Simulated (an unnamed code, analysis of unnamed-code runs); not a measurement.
# Li6Br3N (P2_1/c), nudged elastic band: V_Br hop (3.8 Å) (q = 0), part 2 of 5

Wanted: path and barrier of a jump of Br in Li6Br3N (P2_1/c) at charge 0. The case: V_Br hop (3.8 Å), in a cell of 40 host atoms with 1 Br taken out.

unnamed code; plane-wave PAW DFT, PBEsol; nudged elastic band between two relaxed defect structures.

So far: Set-up; Relaxation of the start point, charge 0.

## 2. Relaxation of the start point, charge 0 (continued)

Level of this step: plane-wave PAW DFT, PBEsol; relaxation of all atoms of a defect supercell (unnamed code).

Relaxation path:

```csv
step,energy less that of the first step (eV),largest force component (eV/Å)
1,0.0000,0.4181
2,-0.0662,0.2560
3,-0.0974,0.0338
4,-0.1033,0.0061
```

The atoms that moved most (Å, from the sites as typed, ahead of the random displacement):

```csv
atom,dx,dy,dz,length
Li6,0.067,0.078,0.117,0.155
Li3,-0.069,-0.054,-0.116,0.145
Li4,-0.056,-0.062,-0.104,0.133
Br25,-0.026,-0.122,0.038,0.130
Li8,-0.060,0.107,-0.033,0.127
Br27,0.026,0.115,-0.038,0.124
Li10,0.065,-0.102,0.028,0.124
Br30,-0.081,0.023,-0.083,0.118
```

Final coordinates:

```xyz
39
Lattice="6.1667 6.2999 -0.0116 -6.1667 6.2999 0.0116 -6.1277 0.0000 8.8814" Properties=species:S:1:pos:R:3 pbc="T T T"
Li   -2.4915    2.7106    6.2198
Li   -2.4430    9.0498    6.1995
Li  -10.7788    5.2193    8.5121
Li   -4.5997    5.2116    8.5126
Li   -1.5400    7.3616    0.3663
Li    4.6471    7.4047    0.3707
Li   -1.4670    4.1562    4.2044
Li   -1.5398   10.5836    4.1428
Li   -4.6562    2.1359    4.6857
Li   -4.5853    8.3215    4.7344
Li   -0.9941    4.7975    0.7190
Li   -1.0118   11.1333    0.6918
Li   -6.7763    5.8815    7.1482
Li   -0.6421    5.8972    7.0975
Li   -4.0643    4.6594    5.0591
Li   -4.1053   10.9155    5.1109
Li   -3.6301    3.5797    2.6676
Li   -3.6865    9.8568    2.6781
Li   -5.5126    6.7086    1.7430
Li    0.6631    6.7147    1.7740
Li   -5.1296    1.4952    8.1614
Li   -5.1309    7.7746    8.1921
Li   -2.0586    1.6301    3.8288
Li   -2.0197    7.9937    3.7650
Br   -0.0478    2.8909    2.3352
Br   -0.0241    9.3090    2.2944
Br   -6.0809    3.4023    6.5465
Br   -6.0998    9.6028    6.5877
Br   -9.2575    6.4271    6.7026
Br   -3.1671    6.4604    6.6548
Br   -3.0385    6.1698    2.2026
Br    3.1939    6.1459    2.2063
Br   -3.0744    3.1547    0.0002
Br    3.0731    3.1472   -0.0015
Br    0.0191    6.3010    4.4338
N    -3.0613    3.1452    4.4443
N    -3.0636    9.4540    4.4384
N    -0.0103    0.0160   -0.0274
N     0.0035    6.2848    0.0274
```

Neighbours of Br32 at the end:

```csv
atom,distance (Å)
Li23,2.572
Li20,2.630
Li6,2.658
Li18,2.725
Li12,2.810
Li8,3.038
Li4,3.206
Li16,3.463
```

This step gave:

| Property | Result |
| --- | --- |
| free energy | -36527.1723 eV |
| total moment | 1 μB |
| integral of the absolute spin density | 1.031 μB |
| spin contamination | 0.001902 |
| largest move from the ideal geometry of this structure, a common shift of the far atoms taken out | 0.1590 Å |

The relaxation gained 0.103 eV and ended with a largest force component of 0.0061 eV/Å.

## 3. Relaxation of the end point, charge 0

The end point is relaxed in the same cell and settings, so that the two energies compare.

q0_M1.end/input.yaml reads:

```yaml
crystal:
  lattice:
    - [6.16672471, 6.29991558, -0.01161901]
    - [-6.16672471, 6.29991558, 0.01161901]
    - [-6.12768378, 0.0, 8.88140991]
  atoms:
    - { symbol: Li, position: [0.36196013, 0.06790239, 0.69955842] }
    - { symbol: Li, position: [0.86196013, 0.56790239, 0.69955842] }
    - { symbol: Li, position: [0.03235465, 0.80470051, 0.9704135] }
    - { symbol: Li, position: [0.53235465, 0.30470051, 0.9704135] }
    - { symbol: Li, position: [0.46764535, 0.69529949, 0.0295865] }
    - { symbol: Li, position: [0.96764535, 0.19529949, 0.0295865] }
    - { symbol: Li, position: [0.44529949, 0.21764535, 0.4704135] }
    - { symbol: Li, position: [0.94529949, 0.71764535, 0.4704135] }
    - { symbol: Li, position: [0.05470051, 0.28235465, 0.5295865] }
    - { symbol: Li, position: [0.55470051, 0.78235465, 0.5295865] }
    - { symbol: Li, position: [0.3381532, 0.42291461, 0.07542085] }
    - { symbol: Li, position: [0.8381532, 0.92291461, 0.07542085] }
    - { symbol: Li, position: [0.31790239, 0.61196013, 0.80044158] }
    - { symbol: Li, position: [0.81790239, 0.11196013, 0.80044158] }
    - { symbol: Li, position: [0.32708539, 0.4118468, 0.57542085] }
    - { symbol: Li, position: [0.82708539, 0.9118468, 0.57542085] }
    - { symbol: Li, position: [0.13803987, 0.43209761, 0.30044158] }
    - { symbol: Li, position: [0.63803987, 0.93209761, 0.30044158] }
    - { symbol: Li, position: [0.18209761, 0.88803987, 0.19955842] }
    - { symbol: Li, position: [0.68209761, 0.38803987, 0.19955842] }
    - { symbol: Li, position: [0.1618468, 0.07708539, 0.92457915] }
    - { symbol: Li, position: [0.6618468, 0.57708539, 0.92457915] }
    - { symbol: Li, position: [0.17291461, 0.0881532, 0.42457915] }
    - { symbol: Li, position: [0.67291461, 0.5881532, 0.42457915] }
    - { symbol: Br, position: [0.36605329, 0.11218162, 0.25895602] }
    - { symbol: Br, position: [0.86605329, 0.61218162, 0.25895602] }
    - { symbol: Br, position: [0.13394671, 0.38781838, 0.74104398] }
    - { symbol: Br, position: [0.63394671, 0.88781838, 0.74104398] }
    - { symbol: Br, position: [0.13781838, 0.88394671, 0.75895602] }
    - { symbol: Br, position: [0.63781838, 0.38394671, 0.75895602] }
    - { symbol: Br, position: [0.36218162, 0.61605329, 0.24104398] }
    - { symbol: Br, position: [1.25, -0.25, 0.5] }
    - { symbol: Br, position: [0.0, 0.5, 0.0] }
    - { symbol: Br, position: [0.5, 0.0, 0.0] }
    - { symbol: Br, position: [0.75, 0.25, 0.5] }
    - { symbol: "N", position: [0.25, 0.25, 0.5] }
    - { symbol: "N", position: [0.75, 0.75, 0.5] }
    - { symbol: "N", position: [0.0, 0.0, 0.0] }
    - { symbol: "N", position: [0.5, 0.5, 0.0] }
basis:
  ecutwfc: 420
  xc_grid: 2
hamiltonian:
  xc: pbesol
kpoints:
  mp_grid: { grid: [1, 1, 1], shift: [0.25, 0.25, 0.25] }
magnetization:
  spin_polarized: true
  initial_magnetization: 1
  spin_locking: { lock_magnetization: hard }
scf:
  occupations: { method: fixed }
  max_iter: 60
output:
  forces: true
relax:
  f_tol: 0.02
  max_steps: 70
  random_displacement: { amplitude: 0.03, seed: 2963 }
```

The run is started by

```
$ dft run input.yaml --threads 4 --pin off --max-ram 7536MiB --backend cpu --events-out ev --progress --plain --runs-dir out
```

Numbers of over 12 decimals in the logs are rounded to 6 here.

The log of the run:

```text
[...]
Crystal: 39 atoms, lattice volume = 689.186 Å³
Basis set: ecut = 420 eV, 13477 PW (Γ), exchange–correlation on 120×120×150 points (8 copies of the dense FFT grid, shifted against one another)
Bands: 124, of which v1, the nominal top of the filled ones, is band 85 counted from 1 (84 counted from 0)
Symmetry: 1 space group operations
k-points: 1
[...]
Starting moments: Σ|m| = 1 μB on 39 of 39 sites
[...]
SCF iter   1: F=—  HF=-36559.160374 eV  |F-HF|=—  |Δ(HF+E_count)|=         —  Δρ=3.88e-2 (↑3.71e-2 ↓3.88e-2)  dr2=9.56e1  dr2_m=4.80e-2  M=1.000 μB ∫|m|=1.005 μB  β_m=0.30  ethr=3.10e-3  ⟨swp⟩=6.0  Hψ=806  notcnv=0  defer=72
[...]
- { symbol: Li, position: [0.664914, 0.569413, 0.921431] }
    - { symbol: Li, position: [0.156791, 0.089697, 0.420528] }
    - { symbol: Li, position: [0.673817, 0.589047, 0.426262] }
    - { symbol: Br, position: [0.364317, 0.110221, 0.258030] }
    - { symbol: Br, position: [0.864015, 0.609807, 0.258567] }
    - { symbol: Br, position: [0.140646, 0.387551, 0.742820] }
    - { symbol: Br, position: [0.631118, 0.889338, 0.740935] }
    - { symbol: Br, position: [0.133105, 0.882609, 0.761208] }
    - { symbol: Br, position: [0.638697, 0.393147, 0.751341] }
    - { symbol: Br, position: [0.360982, 0.620982, 0.241638] }
    - { symbol: Br, position: [1.248461, -0.246006, 0.501709] }
    - { symbol: Br, position: [0.002162, 0.500349, 8.550079009183751e-5] }
    - { symbol: Br, position: [0.503225, -0.001522, 0.002281] }
    - { symbol: Br, position: [0.746679, 0.251099, 0.496277] }
    - { symbol: N, position: [0.246116, 0.247461, 0.498287] }
    - { symbol: N, position: [0.752124, 0.755881, 0.496104] }
    - { symbol: N, position: [-0.005082, 0.002524, 0.002852] }
    - { symbol: N, position: [0.508215, 0.493525, 0.004616] }
[key lines of the parts left out:]
SCF converged after 8 iterations
Magnetization: 1.0000 μB (85.0000 up, 84.0000 down)
Free energy (F): -36527.250125 eV
Fermi energy:    4.380703 (↑ 4.380703, ↓ 2.891847) eV
```

Wall time 32 s (4 threads of Arm Neoverse V2, shared host); peak memory 1.1 GiB.

The steps of the relaxation:

```csv
step,energy less that of the first step (eV),largest force component (eV/Å)
1,0.0000,0.4670
2,-0.0672,0.3234
3,-0.1019,0.0422
4,-0.1062,0.0206
5,-0.1078,0.0047
6,-0.1081,0.0034
```

The atoms that moved most (Å, from the sites as typed, ahead of the random displacement):

```csv
atom,dx,dy,dz,length
Li5,0.164,0.114,0.200,0.282
Li20,0.240,-0.038,-0.002,0.244
Li4,-0.046,-0.085,-0.141,0.171
Li21,-0.116,0.056,0.106,0.167
Li6,-0.125,-0.098,0.019,0.160
Li19,-0.115,-0.052,0.055,0.137
Li7,0.058,-0.113,0.046,0.135
Li23,-0.083,-0.092,-0.036,0.129
```

Neighbours of Br32 at the end:

```csv
atom,distance (Å)
Li8,2.579
Li10,2.656
Li19,2.700
Li23,2.729
Li15,2.804
Li13,2.810
Br27,3.676
Br25,3.677
```

This step gave:

```yaml
free_energy: -36527.2501 eV
total_moment: 1 μB
integral_of_the_absolute_spin_density: 1.028 μB
spin_contamination: 0.002978
largest_move_from_the_ideal_geometry_of_this_structure_a_common_shift_of_the_far_atoms_taken_out: 0.2625 Å
```

The relaxation gained 0.108 eV and ended with a largest force component of 0.0034 eV/Å. The end lies 0.078 eV below the start.

(Part 2 of 5 ends here.)

[Logs are printed without paths, hosts, clocks, repeated set-up lines and the standing remarks that a program may print on its own settings, such as how far it seeks lower states.]

[Hosts, paths, dates, database ids (printed as entryN), source tags and the programs' standing remarks are cut or masked in the printed files.]
